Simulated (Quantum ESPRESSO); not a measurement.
# CaF2 (Fluorite): zone-centre phonons, part 3 of 5

Aim: the zone-centre modes of CaF2 (Fluorite).

Quantum ESPRESSO 7.5; DFT PBE, scalar-relativistic, plane waves, PseudoDojo norm-conserving pseudopotentials.

So far. Step 5 (Linear response at Γ): The acoustic modes at Γ come out as far as 5.4 cm⁻¹ from zero, where they should vanish, a small numerical error; the Born charges miss their sum rule by 2.4e-4 e, which is good. Step 6 (Modes with the sum rule): The rule moves no optical mode by more than 0.1 cm⁻¹.

### Step 7. Check by a frozen phonon

The atoms are moved along one mode, by 0.015 Å at most in any Cartesian component, and the restoring forces give its frequency without the response code: a check of the response kernel of this functional.

frozen.in reads:

```
 &control
    calculation='scf',
    prefix='x',
    outdir='./tmp',
    pseudo_dir='./pseudo',
    tprnfor=.true.,
 /
 &system
    ibrav=2,
    celldm(1)=10.4009056,
    nat=3,
    ntyp=2,
    ecutwfc=92.0,
    occupations='fixed',
    nbnd=14,
 /
 &electrons
    conv_thr=1.0d-11,
    mixing_beta=0.7,
    electron_maxstep=100,
 /
ATOMIC_SPECIES
 Ca     40.0780  Ca.upf
 F      18.9984  F.upf
ATOMIC_POSITIONS crystal
 Ca     0.000000000   0.000000000   0.000000000
 F      0.747082654   0.752917346   0.747466688
 F      0.252917346   0.247082654   0.252533312
K_POINTS automatic
 8 8 8 0 0 0
```

Launch:

```console
> OMP_NUM_THREADS=1 mpirun -n 4 pw.x -nk 4 -in frozen.in > frozen.out
```

Log:

```text
[banner, memory and clock lines left out]
Program PWSCF v.7.5

     G-vector sticks info

     bravais-lattice index     =            2
     lattice parameter (alat)  =      10.4009  a.u.
     unit-cell volume          =     281.2895 (a.u.)^3
     number of atoms/cell      =            3
     number of atomic types    =            2
     number of electrons       =        24.00
     number of Kohn-Sham states=           14
     kinetic-energy cutoff     =      92.0000  Ry
     charge density cutoff     =     368.0000  Ry
     scf convergence threshold =      1.0E-11
     mixing beta               =       0.7000
     number of iterations used =            8  plain     mixing
     Exchange-correlation= PBE
                           (   1   4   3   4   0   0   0)

     celldm(1)=  10.400906  celldm(2)=   0.000000  celldm(3)=   0.000000
     celldm(4)=   0.000000  celldm(5)=   0.000000  celldm(6)=   0.000000

     crystal axes: (cart. coord. in units of alat)
               a(1) = (  -0.500000   0.000000   0.500000 )
               a(2) = (   0.000000   0.500000   0.500000 )
               a(3) = (  -0.500000   0.500000   0.000000 )

     reciprocal axes: (cart. coord. in units 2 pi/alat)
               b(1) = ( -1.000000 -1.000000  1.000000 )
               b(2) = (  1.000000  1.000000  1.000000 )
               b(3) = ( -1.000000  1.000000 -1.000000 )

     PseudoPot. # 1 for Ca read from file:
     ./pseudo/Ca.upf
     Pseudo is Norm-conserving + core correction, Zval = 10.0
     Using radial grid of 1766 points,  6 beta functions with:
                l(1) =   0
                l(2) =   0
                l(3) =   1
                l(4) =   1
                l(5) =   2
                l(6) =   2

     PseudoPot. # 2 for F  read from file:
     ./pseudo/F.upf
     Pseudo is Norm-conserving + core correction, Zval =  7.0
     Using radial grid of  832 points,  5 beta functions with:
                l(1) =   0
                l(2) =   0
                l(3) =   1
                l(4) =   1
                l(5) =   2

     atomic species   valence    mass     pseudopotential
     Ca               10.00    40.07800     Ca( 1.00)
     F                 7.00    18.99840     F ( 1.00)

      2 Sym. Ops., with inversion, found

   Cartesian axes

     site n.     atom                  positions (alat units)
         1        Ca     tau(   1) = (   0.0000000   0.0000000   0.0000000  )
         2        F      tau(   2) = (  -0.7472747   0.7501920   0.7500000  )
         3        F      tau(   3) = (  -0.2527253   0.2498080   0.2500000  )

     number of k points=   260

     Number of k-points >= 100: set verbosity='high' to print them.

     Dense  grid:    33487 G-vectors     FFT dimensions: (  45,  45,  45)

     Initial potential from superposition of free atoms

     starting charge      23.9951, renormalised to      24.0000
     Starting wfcs are   13 randomized atomic wfcs +    1 random wfcs

     per-process dynamical memory:    87.2 Mb

     Self-consistent Calculation

     iteration #  1     ecut=    92.00 Ry     beta= 0.70
     Davidson diagonalization with overlap
     ethr =  1.00E-02,  avg # of iterations =  6.6

     total energy              =    -176.40252440 Ry
     estimated scf accuracy    <       0.34722885 Ry

     iteration #  2     ecut=    92.00 Ry     beta= 0.70
     Davidson diagonalization with overlap
     ethr =  1.45E-03,  avg # of iterations =  4.2

     total energy              =    -176.50481279 Ry
     estimated scf accuracy    <       0.31562582 Ry

     iteration #  3     ecut=    92.00 Ry     beta= 0.70
     Davidson diagonalization with overlap
     ethr =  1.32E-03,  avg # of iterations =  2.0

     total energy              =    -176.56809487 Ry
     estimated scf accuracy    <       0.00209335 Ry

     iteration #  4     ecut=    92.00 Ry     beta= 0.70
     Davidson diagonalization with overlap
     c_bands:  1 eigenvalues not converged
     c_bands:  1 eigenvalues not converged
     c_bands:  1 eigenvalues not converged
     ethr =  8.72E-06,  avg # of iterations = 11.8

     total energy              =    -176.57154110 Ry
     estimated scf accuracy    <       0.00328263 Ry

     iteration #  5     ecut=    92.00 Ry     beta= 0.70
     Davidson diagonalization with overlap
     ethr =  8.72E-06,  avg # of iterations =  2.3

     total energy              =    -176.57117287 Ry
     estimated scf accuracy    <       0.00113313 Ry

     iteration #  6     ecut=    92.00 Ry     beta= 0.70
     Davidson diagonalization with overlap
     c_bands:  1 eigenvalues not converged
     c_bands:  1 eigenvalues not converged
     c_bands:  1 eigenvalues not converged
     ethr =  4.72E-06,  avg # of iterations =  3.6

     total energy              =    -176.57133034 Ry
     estimated scf accuracy    <       0.00005781 Ry

     iteration #  7     ecut=    92.00 Ry     beta= 0.70
     Davidson diagonalization with overlap
     c_bands:  1 eigenvalues not converged
     c_bands:  1 eigenvalues not converged
     c_bands:  1 eigenvalues not converged
     ethr =  2.41E-07,  avg # of iterations =  6.8

     total energy              =    -176.57136040 Ry
     estimated scf accuracy    <       0.00000022 Ry

     iteration #  8     ecut=    92.00 Ry     beta= 0.70
     Davidson diagonalization with overlap
     c_bands:  1 eigenvalues not converged
     ethr =  9.26E-10,  avg # of iterations =  5.6

     total energy              =    -176.57136050 Ry
     estimated scf accuracy    <       0.00000068 Ry

     iteration #  9     ecut=    92.00 Ry     beta= 0.70
     Davidson diagonalization with overlap
     ethr =  9.26E-10,  avg # of iterations =  3.3

     total energy              =    -176.57136063 Ry
     estimated scf accuracy    <          2.8E-09 Ry

     iteration # 10     ecut=    92.00 Ry     beta= 0.70
     Davidson diagonalization with overlap
     ethr =  1.16E-11,  avg # of iterations =  4.5

     total energy              =    -176.57136063 Ry
     estimated scf accuracy    <          5.3E-11 Ry

     iteration # 11     ecut=    92.00 Ry     beta= 0.70
     Davidson diagonalization with overlap
     c_bands:  2 eigenvalues not converged
     ethr =  2.23E-13,  avg # of iterations =  4.3

     total energy              =    -176.57136063 Ry
     estimated scf accuracy    <          1.2E-11 Ry

     iteration # 12     ecut=    92.00 Ry     beta= 0.70
     Davidson diagonalization with overlap
     ethr =  1.00E-13,  avg # of iterations =  2.8

     End of self-consistent calculation

     Number of k-points >= 100: set verbosity='high' to print the bands.

     highest occupied, lowest unoccupied level (ev):     3.1792   10.3709

!    total energy              =    -176.57136063 Ry
     estimated scf accuracy    <          1.9E-12 Ry

     The total energy is the sum of the following terms:
     one-electron contribution =     -65.79602164 Ry
     hartree contribution      =      45.41292224 Ry
     xc contribution           =     -37.05473545 Ry
     ewald contribution        =    -119.13352578 Ry

     convergence has been achieved in  12 iterations

     Forces acting on atoms (cartesian axes, Ry/au):

     atom    1 type  1   force =     0.00000000    0.00000000    0.00000000
     atom    2 type  2   force =    -0.00383245   -0.00026967    0.00000712
     atom    3 type  2   force =     0.00383245    0.00026967   -0.00000712

     Total force =     0.005433     Total SCF correction =     0.000000

     XML data file, charge density, pseudopotentials, collected wavefunctions
```

Elapsed: 59 s, on 4 MPI ranks of Intel Xeon 6975P-C (Granite Rapids), shared host; 3.9 min of CPU time.

This step gave:

- gap on the k-mesh: 7.192 eV
- frequency from the forces: 306.6 cm⁻¹
- frequency from linear response: 306.5 cm⁻¹

The forces give 306.6 cm⁻¹ against 306.5 cm⁻¹ from linear response after the sum rule.

### Step 8. Check by a frozen phonon

The atoms are moved along one mode, by 0.015 Å at most in any Cartesian component, and the restoring forces give its frequency without the response code: a check of the response kernel of this functional.

frozen.in: that of step 7 with these lines changed.

```diff
@@ -25,5 +25,5 @@
 ATOMIC_POSITIONS crystal
- Ca     0.000000000   0.000000000   0.000000000
- F      0.747082654   0.752917346   0.747466688
- F      0.252917346   0.247082654   0.252533312
+ Ca    -0.002917757   0.001448562   0.003718923
+ F      0.753078152   0.748472232   0.746077109
+ F      0.253078152   0.248472232   0.246077109
 K_POINTS automatic
```

Log:

```text
[banner, memory and clock lines left out]
Program PWSCF v.7.5

     G-vector sticks info

     bravais-lattice index     =            2
     lattice parameter (alat)  =      10.4009  a.u.
     unit-cell volume          =     281.2895 (a.u.)^3
     number of atoms/cell      =            3
     number of atomic types    =            2
     number of electrons       =        24.00
     number of Kohn-Sham states=           14
     kinetic-energy cutoff     =      92.0000  Ry
     charge density cutoff     =     368.0000  Ry
     scf convergence threshold =      1.0E-11
     mixing beta               =       0.7000
     number of iterations used =            8  plain     mixing
     Exchange-correlation= PBE
                           (   1   4   3   4   0   0   0)

     celldm(1)=  10.400906  celldm(2)=   0.000000  celldm(3)=   0.000000
     celldm(4)=   0.000000  celldm(5)=   0.000000  celldm(6)=   0.000000

     crystal axes: (cart. coord. in units of alat)
               a(1) = (  -0.500000   0.000000   0.500000 )
               a(2) = (   0.000000   0.500000   0.500000 )
               a(3) = (  -0.500000   0.500000   0.000000 )

     reciprocal axes: (cart. coord. in units 2 pi/alat)
               b(1) = ( -1.000000 -1.000000  1.000000 )
               b(2) = (  1.000000  1.000000  1.000000 )
               b(3) = ( -1.000000  1.000000 -1.000000 )

     PseudoPot. # 1 for Ca read from file:
     ./pseudo/Ca.upf
     Pseudo is Norm-conserving + core correction, Zval = 10.0
     Using radial grid of 1766 points,  6 beta functions with:
                l(1) =   0
                l(2) =   0
                l(3) =   1
                l(4) =   1
                l(5) =   2
                l(6) =   2

     PseudoPot. # 2 for F  read from file:
     ./pseudo/F.upf
     Pseudo is Norm-conserving + core correction, Zval =  7.0
     Using radial grid of  832 points,  5 beta functions with:
                l(1) =   0
                l(2) =   0
                l(3) =   1
                l(4) =   1
                l(5) =   2

     atomic species   valence    mass     pseudopotential
     Ca               10.00    40.07800     Ca( 1.00)
     F                 7.00    18.99840     F ( 1.00)

     No symmetry found

   Cartesian axes

     site n.     atom                  positions (alat units)
         1        Ca     tau(   1) = (  -0.0004006   0.0025837  -0.0007346  )
         2        F      tau(   2) = (  -0.7495776   0.7472747   0.7507752  )
         3        F      tau(   3) = (  -0.2495776   0.2472747   0.2507752  )

     number of k points=   260

     Number of k-points >= 100: set verbosity='high' to print them.

     Dense  grid:    33487 G-vectors     FFT dimensions: (  45,  45,  45)

     Initial potential from superposition of free atoms

     starting charge      23.9951, renormalised to      24.0000
     Starting wfcs are   13 randomized atomic wfcs +    1 random wfcs

     per-process dynamical memory:    84.6 Mb

     Self-consistent Calculation

     iteration #  1     ecut=    92.00 Ry     beta= 0.70
     Davidson diagonalization with overlap
     ethr =  1.00E-02,  avg # of iterations =  6.6

     total energy              =    -176.40245515 Ry
     estimated scf accuracy    <       0.34738033 Ry

     iteration #  2     ecut=    92.00 Ry     beta= 0.70
     Davidson diagonalization with overlap
     ethr =  1.45E-03,  avg # of iterations =  4.2

     total energy              =    -176.50458084 Ry
     estimated scf accuracy    <       0.31659826 Ry

     iteration #  3     ecut=    92.00 Ry     beta= 0.70
     Davidson diagonalization with overlap
     ethr =  1.32E-03,  avg # of iterations =  2.0

     total energy              =    -176.56804180 Ry
     estimated scf accuracy    <       0.00209448 Ry

     iteration #  4     ecut=    92.00 Ry     beta= 0.70
     Davidson diagonalization with overlap
     c_bands:  1 eigenvalues not converged
     c_bands:  1 eigenvalues not converged
     c_bands:  1 eigenvalues not converged
     ethr =  8.73E-06,  avg # of iterations = 11.6

     total energy              =    -176.57152813 Ry
     estimated scf accuracy    <       0.00333197 Ry

     iteration #  5     ecut=    92.00 Ry     beta= 0.70
     Davidson diagonalization with overlap
     ethr =  8.73E-06,  avg # of iterations =  2.5

     total energy              =    -176.57114758 Ry
     estimated scf accuracy    <       0.00115989 Ry

     iteration #  6     ecut=    92.00 Ry     beta= 0.70
     Davidson diagonalization with overlap
     c_bands:  1 eigenvalues not converged
     ethr =  4.83E-06,  avg # of iterations =  3.4

     total energy              =    -176.57130866 Ry
     estimated scf accuracy    <       0.00005862 Ry

     iteration #  7     ecut=    92.00 Ry     beta= 0.70
     Davidson diagonalization with overlap
     c_bands:  1 eigenvalues not converged
     c_bands:  1 eigenvalues not converged
     ethr =  2.44E-07,  avg # of iterations =  6.7

     total energy              =    -176.57133859 Ry
     estimated scf accuracy    <       0.00000028 Ry

     iteration #  8     ecut=    92.00 Ry     beta= 0.70
     Davidson diagonalization with overlap
     ethr =  1.18E-09,  avg # of iterations =  5.3

     total energy              =    -176.57133888 Ry
     estimated scf accuracy    <       0.00000063 Ry

     iteration #  9     ecut=    92.00 Ry     beta= 0.70
     Davidson diagonalization with overlap
     ethr =  1.18E-09,  avg # of iterations =  2.0

     total energy              =    -176.57133886 Ry
     estimated scf accuracy    <       0.00000013 Ry

     iteration # 10     ecut=    92.00 Ry     beta= 0.70
     Davidson diagonalization with overlap
     ethr =  5.41E-10,  avg # of iterations =  3.1

     total energy              =    -176.57133889 Ry
     estimated scf accuracy    <          1.6E-10 Ry

     iteration # 11     ecut=    92.00 Ry     beta= 0.70
     Davidson diagonalization with overlap
     c_bands:  1 eigenvalues not converged
     ethr =  6.79E-13,  avg # of iterations =  6.5

     total energy              =    -176.57133889 Ry
     estimated scf accuracy    <          6.8E-11 Ry

     iteration # 12     ecut=    92.00 Ry     beta= 0.70
     Davidson diagonalization with overlap
     ethr =  2.81E-13,  avg # of iterations =  2.9

     End of self-consistent calculation

     Number of k-points >= 100: set verbosity='high' to print the bands.

     highest occupied, lowest unoccupied level (ev):     3.1790   10.3714

!    total energy              =    -176.57133889 Ry
     estimated scf accuracy    <          5.3E-12 Ry

     The total energy is the sum of the following terms:
     one-electron contribution =     -65.80126911 Ry
     hartree contribution      =      45.41545378 Ry
     xc contribution           =     -37.05497906 Ry
     ewald contribution        =    -119.13054450 Ry

     convergence has been achieved in  12 iterations

     Forces acting on atoms (cartesian axes, Ry/au):

     atom    1 type  1   force =     0.00066812   -0.00429113    0.00122539
     atom    2 type  2   force =    -0.00041472    0.00215809   -0.00065667
     atom    3 type  2   force =    -0.00025340    0.00213304   -0.00056873

     Total force =     0.005528     Total SCF correction =     0.000000

     XML data file, charge density, pseudopotentials, collected wavefunctions
```

The job ended after 63 s (4 MPI ranks).

Read from the output:

* frequency from the forces: 229.5 cm⁻¹
* frequency from linear response: 229.3 cm⁻¹

The forces give 229.5 cm⁻¹ against 229.3 cm⁻¹ from linear response after the sum rule.

### Step 9. The LO-TO splitting (1 0 0)

A longitudinal polar mode sets up a macroscopic field that stiffens it; the term hangs on the direction from which q goes to zero.

dynmat.in reads:

```
 &input
    fildyn='g.dyn',
    asr='simple',
    fileig='dynmat.eig',
    q(1)=1.0,
    q(2)=0.0,
    q(3)=0.0,
 /
```

Launch:

```console
> dynmat.x -in dynmat.in > dynmat.out
```

Log:

```text
[banner, memory and clock lines left out]
Program DYNMAT v.7.5

     Reading Dynamical Matrix from file g.dyn
     ...Force constants read
     ...epsilon and Z* read

     Polarizability (A^3 units)
     multiply by 0.704630 for Clausius-Mossotti correction
         4.171317    0.000000    0.000000
         0.000000    4.171317    0.000000
         0.000000   -0.000000    4.171317

     IR activities are in (D/A)^2/amu units

# mode   [cm-1]    [THz]      IR
    1     -0.00   -0.0000    0.0000
    2      0.00    0.0000    0.0000
    3      0.00    0.0000    0.0000
    4    229.27    6.8735    6.6166
    5    229.27    6.8735    6.6166
    6    306.46    9.1875    0.0000
    7    306.46    9.1875    0.0000
    8    306.46    9.1875    0.0000
    9    450.04   13.4917    6.6166

[end of the log left out, with the tail of the file of modes that dynmat.x writes under the same name]
```

It took 0.59 s on 1 thread.

Read from the output:

| Item | Value |
| --- | --- |
| highest mode moved by the LO-TO term | 450.0 cm⁻¹ |

Zone-centre frequencies as printed; negative means imaginary. Modes:

| mode | frequency (cm⁻¹) |
| --- | --- |
| 1 | 0 |
| 2 | 0 |
| 3 | 0 |
| 4 | 229.3 |
| 5 | 229.3 |
| 6 | 306.5 |
| 7 | 306.5 |
| 8 | 306.5 |
| 9 | 450 |

The field moves one mode, from 229 to 450 cm⁻¹; the others stay.

### Step 10. Self-consistent run for the response, volume × 0.94

Bonds stiffen under compression, so frequencies follow the volume; the atoms are not relaxed anew.

scf.in reads:

```
 &control
    calculation='scf',
    prefix='x',
    outdir='./tmp',
    pseudo_dir='./pseudo',
    tprnfor=.true.,
    tstress=.true.,
 /
 &system
    ibrav=2,
    celldm(1)=10.18858264,
    nat=3,
    ntyp=2,
    ecutwfc=92.0,
    occupations='fixed',
    nbnd=14,
 /
 &electrons
    conv_thr=1.0d-12,
    mixing_beta=0.7,
    electron_maxstep=100,
 /
ATOMIC_SPECIES
 Ca     40.0780  Ca.upf
 F      18.9984  F.upf
ATOMIC_POSITIONS crystal
 Ca     0.000000000   0.000000000   0.000000000
 F      0.750000000   0.750000000   0.750000000
 F      0.250000000   0.250000000   0.250000000
K_POINTS automatic
 8 8 8 0 0 0
```

Launch:

```console
> OMP_NUM_THREADS=1 mpirun -n 4 pw.x -nk 4 -in scf.in > scf.out
```

Log:

```text
[banners, grids, parts of the stress and lines that vanish by symmetry left out]
[banner, memory and clock lines left out]
Program PWSCF v.7.5

[...]
kinetic-energy cutoff     =      92.0000  Ry
     charge density cutoff     =     368.0000  Ry
     scf convergence threshold =      1.0E-12
[...]
Exchange-correlation= PBE
                           (   1   4   3   4   0   0   0)
[...]
48 Sym. Ops., with inversion, found
[...]
number of k points=    29
[...]
End of self-consistent calculation
[...]
highest occupied, lowest unoccupied level (ev):     3.7831   11.3527
!    total energy              =    -176.56846198 Ry
[...]
convergence has been achieved in  12 iterations
[...]
atom    1 type  1   force =     0.00000000    0.00000000    0.00000000
     atom    2 type  2   force =    -0.00000000    0.00000000   -0.00000000
     atom    3 type  2   force =     0.00000000   -0.00000000    0.00000000
     Total force =     0.000000     Total SCF correction =     0.000000
[...]
total   stress  (Ry/bohr**3)                   (kbar)     P=       55.31
[...]
XML data file, charge density, pseudopotentials, collected wavefunctions
```

Wall time 8.2 s (4 MPI ranks); 32 s of CPU time.

Numbers from this step:

* volume per atom: 13.06 Å³
* pressure: 5.531 GPa
* gap on the k-mesh: 7.570 eV

[end of part 3 of 5]

[Host names and launcher messages were left out of these logs when they were recorded.]

[Logs are printed without paths, hosts, clocks, repeated set-up lines and the standing remarks that a program may print on its own settings, such as how far it seeks lower states.]

[Hosts, paths, dates, database ids (printed as entryN), source tags and the programs' standing remarks are cut or masked in the printed files.]
